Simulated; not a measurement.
**Collinear magnetic orders of KMnAs**

A self-consistent run ends on one state, which hangs on the start. Several orders of KMnAs are therefore started and their energies compared.

Main program and level: unnamed code; PBE; plane-wave spin-polarised DFT, collinear, default PAW files, self-consistent single point.

**1. The structure**

It takes space group P4/nmm (No. 129, tetragonal). Conventional cell: a = 4.372 Å, b = 4.372 Å, c = 7.975 Å, α = 90.00°, β = 90.00°, γ = 90.00°. Nearest to K lie 6 As at 3.40 to 4.13 Å and 4 Mn at 3.53 Å and 4 K at 3.94 Å. Nearest to Mn lie 4 As at 2.58 Å and 4 Mn at 3.09 Å and 4 K at 3.53 Å. As has 4 Mn at 2.58 Å and 6 K at 3.40 to 4.13 Å and 4 As at 4.12 Å nearest. Farther neighbours are not listed.

**2. Order 1, typed as ferro ++**

The first start has every moment pointing the same way.

File input.yaml:

```yaml
crystal:
  lattice:
    - [4.371867, 0.0, 0.0]
    - [0.0, 4.371867, 0.0]
    - [0.0, 0.0, 7.974631]
  atoms:
    - { symbol: K, position: [0.5, 0.0, 0.652858] }
    - { symbol: K, position: [0.0, 0.5, 0.347142] }
    - { symbol: Mn, position: [0.5, 0.5, 0.0], spin: 3.5 }
    - { symbol: Mn, position: [0.0, 0.0, 0.0], spin: 3.5 }
    - { symbol: As, position: [0.5, 0.0, 0.170735] }
    - { symbol: As, position: [0.0, 0.5, 0.829265] }
magnetization:
  spin_polarized: true
kpoints:
  mp_grid: { grid: [8, 8, 6] }
hamiltonian:
  xc: pbe
scf:
  occupations: { method: fermi_dirac, width: 0.05 }
  lower_state_search: "off"
checkpoint:
  write: ground.run
  compress: false
  write_wavefunctions: false
  write_every: 100000
```

Launch:

```sh
> dft run input.yaml --threads 4 --pin off --max-ram 8192MiB --backend cpu --events-out ev --progress --plain --runs-dir out
```

Numbers of over 12 decimals in the logs are rounded to 6 here.

The program printed:

```text
Engine: dft, aarch64-unknown-linux-gnu
Pseudopotentials: kind: paw
Pseudopotential: K, paw, valence charge 9, recommended cutoff 420 eV (normal), K.paw
Pseudopotential: Mn, paw, valence charge 15, recommended cutoff 420 eV (normal), Mn.paw
Pseudopotential: As, paw, valence charge 15, recommended cutoff 420 eV (normal), As.paw
Functional definition: PBE
  parameter kappa = 0.804
  parameter beta = 0.066725
  exchange = pbe_x(kappa = kappa, mu = beta*pi^2/3)
  correlation = pbe_c(beta = beta)
Crystal: 6 atoms, lattice volume = 152.421 Å³
Basis set: ecut = 420 eV, 3043 PW (Γ)
Bands: 51, of which v1, the nominal top of the filled ones, is band 39 counted from 1 (38 counted from 0)
Symmetry: 16 space group operations
Space group: P4/nmm (ITA 129), of the structure as read, at distance tolerance 5.3e-5 Å
Magnetic group: BNS 129.411 (UNI 1071), of the structure as read, at distance tolerance 5.3e-5 Å
k-points: 60 of 384
Non-local potential: K, projectors of the file, l = 0: 3, l = 1: 2, l = 2: 2
Non-local potential: Mn, projectors of the file, l = 0: 3, l = 1: 2, l = 2: 3, l = 3: 1
Non-local potential: As, projectors of the file, l = 0: 2, l = 1: 2, l = 2: 3, l = 3: 1
PAW form: soft (Blöchl's): semilocal exchange-correlation on the pseudo side does not see the compensation charge
PAW one-centre angular grid: K, 110 points (default); XC on 64 Gauss nodes
PAW one-centre angular grid: Mn, 590 points (default); XC on 64 Gauss nodes
PAW one-centre angular grid: As, 590 points (default); XC on 64 Gauss nodes
Initial density: superposition of atomic densities (chi_scale 0.1, normalization cell, long waves kept (reshape's long-wave potential 0.21 eV rms))
Starting moments: Σ|m| = 7 μB on 2 of 6 sites
Initial wavefunctions: pseudopotential atomic-orbital guess
Functional: x = pbe(κ = 0.804, μ = 0.219515), c = pbe(β = 0.066725)
SCF iter   1: F=—  HF=-20589.915888 eV  |F-HF|=—  |Δ(HF+E_count)|=         —  Δρ=6.43e-2 (↑4.78e-2 ↓6.43e-2)  dr2=2.47e1  dr2_m=1.89e-1  M=5.711 μB ∫|m|=6.325 μB  β_m=0.30  ethr=3.10e-3  ⟨swp⟩=8.0  Hψ=23201  notcnv=0  defer=17
preconditioner: auto → Kerker (q_TF=auto, 2.440 Å⁻¹)  [metal: Δε(μ)=0.004 eV  Ē_g=9.983 eV  σ=0.050 eV  W_gap=0.02  n_scr=38 (ndim 8)  ℏωp=18.5 eV  f_vac=0.035  D(μ)=7.00/eV (n_scr^D=58)]
spin=Collinear: Kerker preconditioning applied to the charge; magnetization (m = ρ↑ − ρ↓) channel mixes plain (no charge-response kernel on spin).
SCF iter   2: F=—  HF=-20587.643740 eV  |F-HF|=—  |Δ(HF+E_count)|=    2.27e0  Δρ=2.66e-2 (↑1.77e-2 ↓2.66e-2)  dr2=3.05e0  dr2_m=1.05e-1  M=7.507 μB ∫|m|=7.817 μB  β_m=0.30  ethr=3.10e-3  ⟨swp⟩=3.3  Hψ=13602  notcnv=0  defer=397
Mixer restart at iter 2: flushing history
spin-set hold released at iteration 2 (the charge has settled, or the pull on large starting moments outlasts its swing): the magnetisation degrees of freedom join the quasi-Newton model from the next iteration; the mixer history was flushed
SCF iter   3: F=—  HF=-20587.215675 eV  |F-HF|=—  |Δ(HF+E_count)|=   4.28e-1  Δρ=1.42e-2 (↑1.42e-2 ↓1.38e-2)  dr2=9.96e-1  dr2_m=1.21e-1  M=7.498 μB ∫|m|=7.843 μB  β_m=0.38  ethr=3.10e-3  ⟨swp⟩=2.5  Hψ=8989  notcnv=0  defer=385
SCF iter   4: F=—  HF=-20587.051591 eV  |F-HF|=—  |Δ(HF+E_count)|=   1.64e-1  Δρ=1.25e-2 (↑8.72e-3 ↓1.25e-2)  dr2=4.76e-1  dr2_m=9.21e-2  M=7.723 μB ∫|m|=8.065 μB  β_m=0.44  ethr=1.28e-3  ⟨swp⟩=2.1  Hψ=7064  notcnv=0  defer=385
SCF iter   5: F=—  HF=-20586.975430 eV  |F-HF|=—  |Δ(HF+E_count)|=   7.62e-2  Δρ=6.62e-3 (↑4.53e-3 ↓6.62e-3)  dr2=1.17e-1  dr2_m=3.30e-2  M=7.983 μB ∫|m|=8.326 μB  β_m=0.77  ethr=6.10e-4  ⟨swp⟩=3.2  Hψ=9833  notcnv=0  defer=386
SCF iter   6: F=—  HF=-20586.975036 eV  |F-HF|=—  |Δ(HF+E_count)|=   3.94e-4  Δρ=9.15e-4 (↑7.90e-4 ↓9.15e-4)  dr2=1.08e-2  dr2_m=1.26e-4  M=8.178 μB ∫|m|=8.513 μB  β_m=0.69  ethr=1.50e-4  ⟨swp⟩=3.0  Hψ=11280  notcnv=0  defer=393
SCF iter   7: F=—  HF=-20586.972309 eV  |F-HF|=—  |Δ(HF+E_count)|=   2.73e-3  Δρ=5.51e-4 (↑3.75e-4 ↓5.51e-4)  dr2=1.94e-3  dr2_m=8.90e-5  M=8.157 μB ∫|m|=8.494 μB  β_m=0.84  ethr=1.38e-5  ⟨swp⟩=2.0  Hψ=9965  notcnv=0  defer=409
SCF iter   8: F=—  HF=-20586.972802 eV  |F-HF|=—  |Δ(HF+E_count)|=   4.93e-4  Δρ=2.13e-4 (↑2.13e-4 ↓1.55e-4)  dr2=3.55e-4  dr2_m=1.13e-5  M=8.150 μB ∫|m|=8.486 μB  β_m=0.92  ethr=2.49e-6  ⟨swp⟩=2.4  Hψ=8818  notcnv=0  defer=409
SCF iter   9: F=—  HF=-20586.973019 eV  |F-HF|=—  |Δ(HF+E_count)|=   2.17e-4  Δρ=1.52e-4 (↑1.52e-4 ↓7.85e-5)  dr2=7.26e-5  dr2_m=2.34e-6  M=8.145 μB ∫|m|=8.480 μB  β_m=0.96  ethr=4.55e-7  ⟨swp⟩=2.0  Hψ=7977  notcnv=0  defer=409
SCF iter  10: F=—  HF=-20586.973041 eV  |F-HF|=—  |Δ(HF+E_count)|=   2.22e-5  Δρ=6.36e-5 (↑5.74e-5 ↓6.36e-5)  dr2=4.22e-5  dr2_m=2.38e-7  M=8.142 μB ∫|m|=8.477 μB  β_m=0.98  ethr=9.30e-8  ⟨swp⟩=2.2  Hψ=8263  notcnv=0  defer=409
SCF iter  11: F=—  HF=-20586.973041 eV  |F-HF|=—  |Δ(HF+E_count)|=   2.26e-7  Δρ=3.26e-5 (↑3.21e-5 ↓3.26e-5)  dr2=1.67e-5  dr2_m=1.98e-8  M=8.142 μB ∫|m|=8.477 μB  β_m=0.99  ethr=5.41e-8  ⟨swp⟩=1.3  Hψ=5756  notcnv=0  defer=409
SCF iter  12: F=—  HF=-20586.973041 eV  |F-HF|=—  |Δ(HF+E_count)|=   1.51e-7  Δρ=1.82e-5 (↑1.82e-5 ↓5.92e-6)  dr2=1.85e-6  dr2_m=1.01e-7  M=8.143 μB ∫|m|=8.478 μB  β_m=1.00  ethr=2.14e-8  ⟨swp⟩=1.7  Hψ=6127  notcnv=0  defer=409
SCF iter  13: F=—  HF=-20586.973041 eV  |F-HF|=—  |Δ(HF+E_count)|=   1.25e-8  Δρ=4.72e-6 (↑4.54e-6 ↓4.72e-6)  dr2=1.80e-7  dr2_m=1.05e-9  M=8.144 μB ∫|m|=8.478 μB  β_m=0.97  ethr=2.37e-9  ⟨swp⟩=2.1  Hψ=7660  notcnv=0  defer=409
SCF iter  14: F=-20586.973041 eV  HF=-20586.973041 eV  |F-HF|=1.11e-8  |Δ(HF+E_count)|=   3.16e-8  Δρ=2.18e-6 (↑2.18e-6 ↓1.09e-6)  dr2=2.03e-8  dr2_m=7.23e-10  M=8.144 μB ∫|m|=8.478 μB  ethr=1.28e-10  ⟨swp⟩=3.0  Hψ=13868  notcnv=0
SCF 1 converged in 14 iterations: F = -20586.973041 eV  dr2 = 2.03e-8
  greatest PAW one-centre occupation: 1.002 electrons in one spin orbital (limit 2), on the Mn atom at site 3 (counted from 0), in its partial waves of l = 1
SCF converged after 14 iterations
Magnetization: 8.1435 μB (43.0718 up, 34.9282 down)
Absolute magnetization: 8.4811 μB (∫|ρ↑−ρ↓|, with the PAW one-centre terms)
Spin contamination: 0.1921 ħ² per cell (⟨S²⟩ above its minimum at these occupations)
Per-site moments (μB) at R_I (Å): [(0.040222, 1.401022), (0.040222, 1.401022), (3.645077, 1.062307), (3.645077, 1.062307), (-0.050719, 1.062307), (-0.050719, 1.062307)]
Free energy (F): -20586.973041 eV
Harris-Foulkes:  -20586.973041 eV  (|F-HF|=1.11e-8)
Internal energy: -20586.941431 eV  (E = F + TS)
E sigma→0 (E₀):  -20586.957236 eV
Entropy (-TS):   -0.031610 eV (-5.268 meV/atom)
Fermi energy:    8.143085 eV
--- Per-component energies (eV) ---
  E_band       = -1360.792613
  E_kinetic    = 1317.906828
  E_local      = -12905.292668  (includes V_loc(G=0)·N_el)
  E_nonlocal   = -816.632477
  E_hartree    = 6012.867828
  E_xc         = -652.594580
  E_vxc        = -774.641344  (∫ρ·V_xc dr)
  E_paw        = -7845.024839  (= ΣΔE_a)
  E_vpaw       = -207.877761  (= ΣTr[D̂ρ^β])
  E_aug_tail   = -0.000010  (compensation charges beyond the density's cutoff)
  E_ewald      = -5698.171513
  E_smearing   = -0.031610  (= −TS)
  E_closure    = -0.000000  (closes the sum)
  Σ components = -20586.973041   (vs F -20586.973041, Δ=0.00e0)
```

The job ended after 16 s (4 threads of Arm Neoverse V2, shared host; peak memory 0.91 GiB).

In the SCF lines HF is the Harris–Foulkes energy and dr2 the Hartree energy of the density residual, in eV; the loop may stop once dr2 is under the threshold and the program's other checks hold. Hψ counts applications of the Hamiltonian.

Site moment by atom:

```
atom  site moment (μB)
  K1              0.04
  K2              0.04
 Mn3              3.65
 Mn4              3.65
 As5             -0.05
 As6             -0.05
```

The run ends ferromagnetic, with moments up to 3.65 μB.

**3. Run 2 (antiferro q=(0,1/2,0) +−+−)**

Wavevectors q are in fractions of the reciprocal vectors of the first cell as typed.

Opposed moments come next; the k mesh has the same density, so that energies compare.

The cell is doubled to 12 atoms to hold this order.

input.yaml, the sections that differ from step 2:

```yaml
crystal:
  lattice:
    - [4.371867, 0.0, 0.0]
    - [0.0, 8.743734, 0.0]
    - [0.0, 0.0, 7.974631]
  atoms:
    - { symbol: K, position: [0.5, 0.0, 0.652858] }
    - { symbol: K, position: [0.5, 0.5, 0.652858] }
    - { symbol: K, position: [0.0, 0.25, 0.347142] }
    - { symbol: K, position: [0.0, 0.75, 0.347142] }
    - { symbol: Mn, position: [0.5, 0.25, 0.0], spin: 3.5 }
    - { symbol: Mn, position: [0.5, 0.75, 0.0], spin: -3.5 }
    - { symbol: Mn, position: [0.0, 0.0, 0.0], spin: 3.5 }
    - { symbol: Mn, position: [0.0, 0.5, 0.0], spin: -3.5 }
    - { symbol: As, position: [0.5, 0.0, 0.170735] }
    - { symbol: As, position: [0.5, 0.5, 0.170735] }
    - { symbol: As, position: [0.0, 0.25, 0.829265] }
    - { symbol: As, position: [0.0, 0.75, 0.829265] }
kpoints:
  mp_grid: { grid: [8, 4, 6] }
# magnetization, hamiltonian, scf, checkpoint: as in step 2
```

The program printed:

```text
[...]
Crystal: 12 atoms, lattice volume = 304.842 Å³
Basis set: ecut = 420 eV, 6021 PW (Γ)
Bands: 102, of which v1, the nominal top of the filled ones, is band 78 counted from 1 (77 counted from 0)
Symmetry: 4 space group operations
[...]
k-points: 70 of 192
[...]
Starting moments: Σ|m| = 14 μB on 4 of 12 sites
Starting magnetic order: antiferromagnet; a translation exchanges its spin sublattices: spin-degenerate at every k-point
[...]
SCF iter   1: F=—  HF=-41180.200120 eV  |F-HF|=—  |Δ(HF+E_count)|=         —  Δρ=5.53e-2 (↑5.53e-2 ↓5.53e-2)  dr2=4.65e1  dr2_m=3.11e-1  M=0.000 μB ∫|m|=12.671 μB  β_m=0.30  ethr=3.10e-3  ⟨swp⟩=5.9  Hψ=25436  notcnv=0  defer=128
[...]
SCF iter  14: F=-41174.855860 eV  HF=-41174.855860 eV  |F-HF|=9.06e-9  |Δ(HF+E_count)|=   1.77e-8  Δρ=1.38e-6 (↑1.38e-6 ↓1.38e-6)  dr2=3.01e-8  dr2_m=1.61e-10  M=0.000 μB ∫|m|=17.057 μB  ethr=6.41e-11  ⟨swp⟩=2.0  Hψ=16458  notcnv=0
SCF 1 converged in 14 iterations: F = -41174.855860 eV  dr2 = 3.01e-8
[...]
SCF converged after 14 iterations
Magnetization: 0.0000 μB (78.0000 up, 78.0000 down)
Absolute magnetization: 17.0702 μB (∫|ρ↑−ρ↓|, with the PAW one-centre terms)
[...]
Per-site moments (μB) at R_I (Å): [(-0.000257267, 1.401022), (0.000257267, 1.401022), (-0.000257267, 1.401022), (0.000257267, 1.401022), (3.747316, 1.062307), (-3.747316, 1.062307), (3.747316, 1.062307), (-3.747316, 1.062307), (0.00327925, 1.062307), (-0.00327925, 1.062307), (0.00327925, 1.062307), (-0.00327925, 1.062307)]
Free energy (F): -41174.855860 eV
[...]
Internal energy: -41174.831794 eV  (E = F + TS)
E sigma→0 (E₀):  -41174.843827 eV
Entropy (-TS):   -0.024065 eV (-2.005 meV/atom)
Fermi energy:    8.260164 eV
[...]
```

Elapsed: 38 s, on 4 threads; peak memory 2.6 GiB.

Site moment by atom:

```
atom  site moment (μB)
  K1              0.00
  K2              0.00
  K3              0.00
  K4              0.00
 Mn5              3.75
 Mn6             -3.75
 Mn7              3.75
 Mn8             -3.75
 As9              0.00
As10              0.00
As11              0.00
As12              0.00
```

The run ends antiferromagnetic, with moments up to 3.75 μB, 75.8 meV an atom below the first run in free energy.

**4. Order 3, typed as antiferro +−**

The density is converged from the given moments; the state reached depends on that start.

input.yaml, the sections that differ from step 3:

```yaml
crystal:
  lattice:
    - [4.371867, 0.0, 0.0]
    - [0.0, 4.371867, 0.0]
    - [0.0, 0.0, 7.974631]
  atoms:
    - { symbol: K, position: [0.5, 0.0, 0.652858] }
    - { symbol: K, position: [0.0, 0.5, 0.347142] }
    - { symbol: Mn, position: [0.5, 0.5, 0.0], spin: 3.5 }
    - { symbol: Mn, position: [0.0, 0.0, 0.0], spin: -3.5 }
    - { symbol: As, position: [0.5, 0.0, 0.170735] }
    - { symbol: As, position: [0.0, 0.5, 0.829265] }
kpoints:
  mp_grid: { grid: [8, 8, 6] }
# magnetization, hamiltonian, scf, checkpoint: as in step 3
```

The program printed:

```text
[...]
Crystal: 6 atoms, lattice volume = 152.421 Å³
Basis set: ecut = 420 eV, 3043 PW (Γ)
Bands: 51, of which v1, the nominal top of the filled ones, is band 39 counted from 1 (38 counted from 0)
Symmetry: 8 space group operations
[...]
k-points: 60 of 384 (time reversal used)
[...]
Starting moments: Σ|m| = 7 μB on 2 of 6 sites
[...]
Per-site moments (μB) at R_I (Å): [(-6.248735832199246e-9, 1.401022), (-6.248736272711188e-9, 1.401022), (3.692022, 1.062307), (-3.692021, 1.062307), (-8.804021059461642e-8, 1.062307), (-8.804021069754741e-8, 1.062307)]
Free energy (F): -20587.830569 eV
[...]
Internal energy: -20587.830514 eV  (E = F + TS)
E sigma→0 (E₀):  -20587.830542 eV
Entropy (-TS):   -0.000055 eV (-0.009 meV/atom)
Fermi energy:    8.212551 eV
[...]
[key lines of the parts left out:]
SCF converged after 12 iterations
Magnetization: -0.0000 μB (39.0000 up, 39.0000 down)
```

It took 24 s on 4 threads; peak memory 0.89 GiB.

Site moment by atom:

```
atom  site moment (μB)
  K1              0.00
  K2              0.00
 Mn3              3.69
 Mn4             -3.69
 As5              0.00
 As6              0.00
```

The run ends antiferromagnetic, with moments up to 3.69 μB, 143 meV an atom below the first run in free energy.

**5. Order 4, typed as antiferro q=(1/2,1/2,0) +−+−**

A self-consistent run from these starting moments shows which magnetic state they lead to.

The cell is doubled to 12 atoms to hold this order.

input.yaml, the sections that differ from step 4:

```yaml
crystal:
  lattice:
    - [8.743734, 0.0, 0.0]
    - [4.371867, 4.371867, 0.0]
    - [0.0, 0.0, 7.974631]
  atoms:
    - { symbol: K, position: [0.25, 0.0, 0.652858] }
    - { symbol: K, position: [0.75, 0.0, 0.652858] }
    - { symbol: K, position: [0.75, 0.5, 0.347142] }
    - { symbol: K, position: [0.25, 0.5, 0.347142] }
    - { symbol: Mn, position: [0.0, 0.5, 0.0], spin: 3.5 }
    - { symbol: Mn, position: [0.5, 0.5, 0.0], spin: -3.5 }
    - { symbol: Mn, position: [0.0, 0.0, 0.0], spin: 3.5 }
    - { symbol: Mn, position: [0.5, 0.0, 0.0], spin: -3.5 }
    - { symbol: As, position: [0.25, 0.0, 0.170735] }
    - { symbol: As, position: [0.75, 0.0, 0.170735] }
    - { symbol: As, position: [0.75, 0.5, 0.829265] }
    - { symbol: As, position: [0.25, 0.5, 0.829265] }
kpoints:
  mp_grid: { grid: [4, 8, 6] }
# magnetization, hamiltonian, scf, checkpoint: as in step 4
```

The program printed:

```text
[...]
Crystal: 12 atoms, lattice volume = 304.842 Å³
Basis set: ecut = 420 eV, 6063 PW (Γ)
Bands: 102, of which v1, the nominal top of the filled ones, is band 78 counted from 1 (77 counted from 0)
[... 1 set-up line as in the run before ...]
[...]
k-points: 52 of 192
[...]
Starting moments: Σ|m| = 14 μB on 4 of 12 sites
[...]
Free energy (F): -41175.132859 eV
[...]
Internal energy: -41175.132360 eV  (E = F + TS)
E sigma→0 (E₀):  -41175.132610 eV
Entropy (-TS):   -0.000499 eV (-0.042 meV/atom)
Fermi energy:    8.203322 eV
[...]
[key lines of the parts left out:]
SCF converged after 12 iterations
Magnetization: 0.0000 μB (78.0000 up, 78.0000 down)
```

Run time: 26 s. Hardware: 4 threads; peak memory 2.2 GiB; 99 s of CPU time.

The run ends antiferromagnetic, with moments up to 3.71 μB, 98.9 meV an atom below the first run in free energy.

**6. Energies of the orders**

Lowest of the starts tried; no proof of the ground state. Ranking, by row:

```
                 typed order        final state  order kept  energy over the lowest (meV an atom)  energy (meV a magnetic atom)  largest moment (μB)  net moment (μB a cell)  atoms
                antiferro +-  antiferromagnetic         yes                                     0                             0                3.692                       0      6
antiferro q=(1/2,1/2,0) +-+-  antiferromagnetic         yes                                 44.02                         132.1                3.709                       0     12
  antiferro q=(0,1/2,0) +-+-  antiferromagnetic         yes                                 67.11                         201.3                3.747                       0     12
                    ferro ++      ferromagnetic         yes                                 142.9                         428.8                3.645                   8.144      6
```

**7. Against a Heisenberg model**

Couplings from a run on the lowest state (constrained moments), the nearest shells, then any above a tenth of the largest J:

```
 pair  distance (Å)  mean J (meV)  range within the shell (meV)
Mn–Mn          3.09         -60.1                             0
Mn–Mn          4.37         -20.1                             0
Mn–Mn          6.18         0.248                             0
Mn–Mn          6.91        -0.135                             0
Mn–Mn          7.97       0.00458                             0
Mn–Mn          8.55       -0.0733                             0
Mn–Mn          8.74       -0.0721                             0
Mn–Mn          9.09       -0.0692                             0
```

With E = −Σ J e·e over ordered pairs, summed pair by pair out to 11.15 Å, the orders cost (meV a magnetic atom):

```
                 typed order  self-consistent  from the couplings
                antiferro +-              0.0                 0.0
antiferro q=(1/2,1/2,0) +-+-            132.1                79.3
  antiferro q=(0,1/2,0) +-+-            201.3               161.1
                    ferro ++            428.8               487.2
```

**8. Results**

| Item | Value |
| --- | --- |
| lowest state found | antiferromagnetic (typed antiferro +−) |
| largest site moment in that state | 3.69 μB |
| net moment a cell in that state | 0 μB |
| next state | antiferromagnetic, 132 meV a magnetic atom higher |

**Reading.** Of the runs that finished, the antiferromagnetic state from the start «antiferro +−» lies lowest, with moments up to 3.69 μB, 132 meV a magnetic atom below the next, another antiferromagnetic state. The moments on Mn change by no more than 3 % between the orders, so they keep their size. A coupling run on the lowest state with moments reads a negative rotation (-0.12 meV a cell at q = (0.00, 0.00, -0.50) of its cell, a point of a coarse mesh), so another order, collinear or not, may lie lower; for orders in the ranking the self-consistent energies outweigh this reading. The couplings rank the orders as the self-consistent runs do; the largest miss is 58.4 meV, on an order at 429 meV.

Caveats: Only free energies at a smearing of 0.05 eV are compared; with states at the Fermi level the differences shift at zero width. Only 4 distinct collinear end states were compared; further patterns, canted and longer-period orders are not in the ranking. The cell is a computed entry of a database, at its computed volume; whether it is the phase that this substance takes at low temperature was not checked, so the results belong to this structure alone. The program's own search for lower states was off in the run that this rests on.

[Logs and program files are shortened in this print: banners, set-up blocks, solver, clock and traceback lines can be left out without a mark of their own.]

[Logs are printed without paths, hosts, clocks, repeated set-up lines and the standing remarks that a program may print on its own settings, such as how far it seeks lower states.]

[Hosts, paths, dates, database ids (printed as entryN), source tags and the programs' standing remarks are cut or masked in the printed files.]

[Where a cell is said to come from a database of computed structures, the database is the Materials Project.]
